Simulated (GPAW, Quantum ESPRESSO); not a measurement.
# AlHO2 (delta-AlOOH, Pmn2_1): the O K absorption edge, part 6 of 6

Do two independent programs agree on the O K edge of AlHO2 (delta-AlOOH, Pmn2_1)? The same cell and functional are run with XSpectra and with GPAW.

Quantum ESPRESSO 7.5 and GPAW 26.7.0; core-hole supercells, plane-wave PAW LDA.

So far. Step 15 (Spectrum with FCH, O atom 3 (GPAW)): Main maxima below 24 eV (height): 3.3 eV (4.49), 6.7 eV (2.13) and 21.8 eV (0.59).  Step 15 (Spectrum with FCH, O atom 3 (GPAW)): The hole costs E(hole) − E(ground) = 527.99 eV, and the lowest empty level of the hole cell on the spectrum's mesh lies at 10.66 eV, which puts the zero at 538.65 eV. With the free-atom term of -8.83 eV for this edge, the photon energy is 529.82 eV.

### Step 16. Excitation energy, O atom 3 (GPAW)

Level of this step: plane-wave PAW DFT, LDA, self-consistent field (GPAW).

With the excited electron kept in the cell the system stays neutral, and the energy difference is an excitation energy by itself. In a small cell that electron takes up a good share of the lowest empty band, or all of one, which shifts the value from the true onset.

Changed against the first core-hole run: core hole to XCH, with the smearing that suits a partly filled band.

File scf.py:

```python
import numpy as np
from ase import Atoms
from ase.parallel import parprint, paropen
from gpaw import GPAW, PW, FermiDirac, Mixer, MixerDif, setup_paths
from gpaw.test import gen
setup_paths.insert(0, '.')
gen('O', name='fch1s', xcname='LDA', corehole=(1, 0, 1), write_xml=True)
from gpaw.mpi import world
world.barrier()

atoms = Atoms('Al8O16H8',
    cell=[[0, 4.22417, 4.71247],
     [0, -4.22417, 4.71247],
     [5.66406, -4.22417, 0]],
    scaled_positions=[[0.51245, 0.98755, 0.25],
     [0.01245, 0.48755, 0.25],
     [0.26245, 0.23755, 0.75],
     [0.76245, 0.73755, 0.75],
     [0.36255, 0.63745, 0],
     [0.86255, 0.13745, 0],
     [0.11255, 0.88745, 0.5],
     [0.61255, 0.38745, 0.5],
     [0.0511, 0.8019, 0.25],
     [0.5511, 0.3019, 0.25],
     [0.8011, 0.0519, 0.75],
     [0.3011, 0.5519, 0.75],
     [0.1769, 0.1761, 0],
     [0.6769, 0.6761, 0],
     [0.9269, 0.4261, 0.5],
     [0.4269, 0.9261, 0.5],
     [0.45235, 0.70365, 0.25],
     [0.95235, 0.20365, 0.25],
     [0.20235, 0.95365, 0.75],
     [0.70235, 0.45365, 0.75],
     [0.57865, 0.07735, 0],
     [0.07865, 0.57735, 0],
     [0.32865, 0.32735, 0.5],
     [0.82865, 0.82735, 0.5],
     [0.7166, 0.2668, 0.25],
     [0.2166, 0.7668, 0.25],
     [0.4666, 0.5168, 0.75],
     [0.9666, 0.0168, 0.75],
     [0.6418, 0.8416, 0],
     [0.1418, 0.3416, 0],
     [0.3918, 0.0916, 0.5],
     [0.8918, 0.5916, 0.5]],
    pbc=True)
atoms.calc = calc = GPAW(legacy_gpaw=True, mode=PW(500, force_complex_dtype=True), xc='LDA', setups={8: 'fch1s'},
    kpts={'size': (4, 4, 4), 'gamma': True}, occupations=FermiDirac(0.04),
    charge=-1, mixer=Mixer(0.1, 5, 50), maxiter=150,
    convergence={'density': 0.0001, 'eigenstates': 1e-6}, txt='scf.txt')
energy = atoms.get_potential_energy() + calc.get_reference_energy()
ef = calc.get_fermi_level()
out = dict(energy=energy, fermi=ef, forces=atoms.get_forces().tolist())
parprint(f'all-electron energy {energy:.4f} eV, Fermi level {ef:.4f} eV')
ev = np.array([[calc.get_eigenvalues(k, s) for k in range(len(calc.get_ibz_k_points()))] for s in range(calc.get_number_of_spins())])
out['homo'], out['lumo'], out['counts'] = ev[ev < ef].max(), ev[ev > ef].min(), sorted(set((ev < ef).sum((0, 2)).tolist()))
out['filled'] = (ev[:, 0] < ef).sum(1).tolist()
import json
with paropen('out.json', 'w') as f:
    json.dump(out, f)
```

Started as:

```console
$ OMP_NUM_THREADS=1 mpirun -n 4 gpaw python scf.py
```

Numbers of over 12 decimals in the logs are rounded to 6 here.

The log of the run:

```text
Input parameters:
  charge: -1
  convergence: {density: 0.0001,
                eigenstates: 1e-06}
  kpts: {gamma: True,
         size: (4, 4, 4)}
  maxiter: 150
  mixer: {backend: pulay,
          beta: 0.1,
          method: separate,
          nmaxold: 5,
          weight: 50}
  mode: {ecut: 500.0,
         force_complex_dtype: True,
         name: pw}
  occupations: {fixmagmom: False,
[...]
2s(2) :    -1.594915     1.065643
*s    :    -0.594915
2p(4) :    -1.067100     0.787205
*p    :    -0.067100
*d    :     0.000000
--------------------------------

Diagonalizing with gridspacing h=0.050

state   all-electron     PAW
-------------------------------
2s:      -1.594915    -1.596334
2p:      -1.067100    -1.073375
*d:                   -0.060686
*f:                   -0.013559
-------------------------------
all-electron energy -84858.1777 eV, Fermi level 12.2218 eV
[key lines of the parts left out:]
Converged after 16 iterations.
Dipole moment: (-0.413332, -0.675214, 1.432661) |e|*Ang
Free energy:   -237.918706
Fermi level: 12.22178
```

The total-energy difference is 539.72 eV. With the free-atom term of -8.83 eV for this edge, the photon energy is 530.89 eV.

### Step 17. The two programs side by side

The line shapes differ (Lorentzian half width 0.4 eV up to 4 eV, rising linearly to 1.75 eV at 25 eV (not a setting of the program: the run's 0.4 eV curve was folded afterwards with a further Lorentzian above 4 eV), against Gaussian full width 0.9 eV up to 4 eV, rising linearly to 3.5 eV at 25 eV), so both get a further Gaussian of 1.5 eV full width before they are compared; the Lorentzian tails remain.

| E (eV) | XSpectra | GPAW |
| --- | --- | --- |
| -2.00 | 0.07 | 0.00 |
| -1.25 | 0.10 | 0.00 |
| -0.50 | 0.14 | 0.01 |
| 0.25 | 0.24 | 0.06 |
| 1.00 | 0.48 | 0.22 |
| 1.75 | 1.05 | 0.81 |
| 2.50 | 2.12 | 2.16 |
| 3.25 | 3.00 | 3.32 |
| 4.00 | 2.92 | 3.14 |
| 4.75 | 2.41 | 2.45 |
| 5.50 | 2.05 | 2.08 |
| 6.25 | 1.88 | 2.00 |
| 7.00 | 1.69 | 1.86 |
| 7.75 | 1.35 | 1.45 |
| 8.50 | 1.00 | 1.01 |
| 9.25 | 0.75 | 0.70 |
| 10.00 | 0.58 | 0.50 |
| 10.75 | 0.45 | 0.35 |
| 11.50 | 0.37 | 0.26 |
| 12.25 | 0.33 | 0.23 |
| 13.00 | 0.34 | 0.26 |
| 13.75 | 0.36 | 0.31 |
| 14.50 | 0.37 | 0.35 |
| 15.25 | 0.38 | 0.37 |
| 16.00 | 0.40 | 0.39 |
| 16.75 | 0.41 | 0.42 |
| 17.50 | 0.43 | 0.45 |
| 18.25 | 0.45 | 0.48 |
| 19.00 | 0.46 | 0.50 |
| 19.75 | 0.47 | 0.53 |
| 20.50 | 0.48 | 0.56 |
| 21.25 | 0.48 | 0.58 |
| 22.00 | 0.48 | 0.58 |
| 22.75 | 0.46 | 0.56 |
| 23.50 | 0.43 | 0.52 |
| 24.25 | 0.40 | 0.47 |
| 25.00 | 0.39 | 0.45 |
| 25.75 | 0.40 | 0.46 |
| 26.50 | 0.41 | 0.48 |
| 27.25 | 0.42 | 0.51 |
| 28.00 | 0.44 | 0.52 |

|  | XSpectra | GPAW |
| --- | --- | --- |
| k mesh of the spectrum | 4×4×4 | 4×4×4 |
| cutoff (eV) | 680 | 500 |
| highest intensity below 16 eV after the common broadening, eV (height) | 3.5 (3.08) | 3.5 (3.41) |
| zero, corrected photon energy (eV) | 529.6 | 529.8 |
| core time, hole field and spectrum | 34 min | – |

### Step 18. With and without the hole

XSpectra's curves. Both curves are counted from their own zero, so only the shift of weight within the empty states shows.

| E (eV) | no hole | FCH |
| --- | --- | --- |
| -2.0 | 0.03 | 0.06 |
| -1.0 | 0.05 | 0.09 |
| 0.0 | 0.07 | 0.15 |
| 1.0 | 0.15 | 0.36 |
| 2.0 | 0.31 | 0.99 |
| 3.0 | 0.71 | 3.29 |
| 4.0 | 1.20 | 2.72 |
| 5.0 | 1.44 | 2.18 |
| 6.0 | 1.54 | 1.92 |
| 7.0 | 2.39 | 2.03 |
| 8.0 | 2.79 | 1.24 |
| 9.0 | 2.64 | 0.78 |
| 10.0 | 1.72 | 0.57 |
| 11.0 | 0.89 | 0.38 |
| 12.0 | 0.42 | 0.24 |
| 13.0 | 0.50 | 0.31 |
| 14.0 | 0.51 | 0.36 |
| 15.0 | 0.48 | 0.36 |
| 16.0 | 0.50 | 0.40 |
| 17.0 | 0.46 | 0.40 |
| 18.0 | 0.53 | 0.49 |
| 19.0 | 0.46 | 0.46 |
| 20.0 | 0.52 | 0.54 |
| 21.0 | 0.51 | 0.52 |
| 22.0 | 0.70 | 0.61 |
| 23.0 | 0.60 | 0.50 |
| 24.0 | 0.42 | 0.36 |
| 25.0 | 0.38 | 0.35 |
| 26.0 | 0.41 | 0.41 |
| 27.0 | 0.41 | 0.43 |
| 28.0 | 0.39 | 0.48 |
| 29.0 | 0.37 | 0.43 |
| 30.0 | 0.44 | 0.54 |
| 31.0 | 0.54 | 0.66 |
| 32.0 | 0.55 | 0.57 |

With each curve scaled to its own mean, the area from −2 to 6 eV with the hole is 11.0 against 4.7, and the centre of weight from −1 to 20 eV moves by -2.0 eV: the hole pulls the absorber's empty states down.

### Step 19. What came out

```
absorber and edge                                     : O K, atom 3 of the ground-state input (counted from 1)
surroundings                                          : 1 H at 1.05 Å, 2 Al at 1.96 Å and 1 Al at 2.03 Å (distorted tetrahedral, site symmetry m)
highest intensity below 16 eV (XSpectra, narrow line) : 3.3 eV above the zero, height 3.83
photon energy of the zero, with the added terms       : 529.6 eV (raw 538.5 eV; LDA puts this hole about 4 eV below PBE, itself good to a few eV)
```

The two programs agree closely: 10 % r.m.s. remains over the first 14 eV after a relative shift of 0.0 eV, and their photon-energy zeros differ by 0.2 eV. What differs may come from the PAW partial waves, meshes, cutoffs and line shapes. In XSpectra the O K edge of atom 3, with 1 H at 1.05 Å, 2 Al at 1.96 Å and 1 Al at 2.03 Å (distorted tetrahedral, site symmetry m), has its highest intensity of the first 16 eV at 3.3 eV above the zero, near 533 eV in photon energy (LDA puts this hole about 4 eV below PBE, itself good to a few eV), 3.8 times the mean level of the first 20 eV (Lorentzian half width 0.4 eV). In XSpectra: With each curve scaled to its own mean, the area from −2 to 6 eV with the hole is 11.0 against 4.7, and the centre of weight from −1 to 20 eV moves by -2.0 eV: the hole pulls the absorber's empty states down. In GPAW: With each curve scaled to its own mean, the area from −2 to 6 eV with the hole is 10.9 against 4.4, and the centre of weight from −1 to 20 eV moves by -2.0 eV: the hole pulls the absorber's empty states down. In XSpectra the neutral-cell energy lies +1.1 eV from the charged-cell zero, a gap made of the charged-cell error and of where the added electron settles. In GPAW the neutral-cell energy lies +1.1 eV from the charged-cell zero, a gap made of the charged-cell error and of where the added electron settles. In XSpectra, at the O K edge of atom 3 polarisation matters most near 4.6 eV, where the curves differ by 1.1 on this scale. The crystal has 2 inequivalent O sites and not all are shown here, while a measurement adds them all. The holes are only 6.3 Å apart, so the shape is probably not converged with cell size; no larger cell was run here. The structure is a published determination, not relaxed.

[Banner, clock and machine lines of the logs are left out without a mark of their own.]

[Logs are printed without paths, hosts, clocks, repeated set-up lines and the standing remarks that a program may print on its own settings, such as how far it seeks lower states.]

[Hosts, paths, dates, database ids (printed as entryN), source tags and the programs' standing remarks are cut or masked in the printed files.]

[Lists of maxima count a maximum above −3 eV only where it reaches 4 % of the highest in the window and stands out from its surroundings by 2 % of it (1.5 % where it reaches 55 %); shoulders and weaker maxima are passed over, and of the rest the first, up to two pre-edge ones and the few strongest are named.]
